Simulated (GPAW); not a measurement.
Entries from a set of simulations; values are calculated unless marked as measured.

```cif
data_gan
_symmetry_space_group_name_H-M 'P6_3mc'
_symmetry_Int_Tables_number 186
_cell_length_a 3.1800
_cell_length_b 3.1800
_cell_length_c 5.1660
_cell_angle_alpha 90.000
_cell_angle_beta 90.000
_cell_angle_gamma 120.000
_cell_volume 45.24
loop_
_atom_site_label
_atom_site_type_symbol
_atom_site_symmetry_multiplicity
_atom_site_Wyckoff_symbol
_atom_site_fract_x
_atom_site_fract_y
_atom_site_fract_z
_atom_site_occupancy
Ga1 Ga 2 b 0.66667 0.33333 0.50000 1
N1 N 2 b 0.66667 0.33333 0.87500 1
_calc_subject 'Optical response of GaN'
_calc_method 'DFT, PBE, plane-wave PAW (GPAW data sets), scalar-relativistic, RPA, optical limit (and 2 further levels or steps)'
_calc_program 'GPAW 26.7.0'
_calc_settings_of_one_run 'response mesh 12×12×6, line width 0.15 eV, local field cutoff 50 eV, cutoff 500 eV, RPA kernel'
_calc_cost '3 runs, 1.9 min in all on 1 thread of Arm Neoverse V1, shared host (the runs of this entry)'
_calc_notes 'The database entry behind the starting cell differs from later determinations by our own check (about 0.3 % short, ideal inner coordinate). Excitons and phonon-assisted transitions are missing; PBE gaps are as a rule too small, which pulls the onset down and ε∞ up. Distinct maxima of Im ε, read by a parabola through the highest points, lie at 5.86 eV (6.5), 6.45 eV (7.5), 7.24 eV (6.5) and 7.92 eV (6.6) for E ∥ x.'
_calc_electronic_dielectric_constant_eps_infinity_mean_over_x_y_and_z_by_symmetry_where_fewer_were_run_rpa '5.62'
_calc_main_peak_of_im_epsilon_first_axis '6.45 eV'
```

[Machine, clock and banner lines and Python warnings are left out of the logs.]

[Logs are printed without paths, hosts, clocks, repeated set-up lines and the standing remarks that a program may print on its own settings, such as how far it seeks lower states.]

[Hosts, paths, dates, database ids (printed as entryN), source tags and the programs' standing remarks are cut or masked in the printed files.]
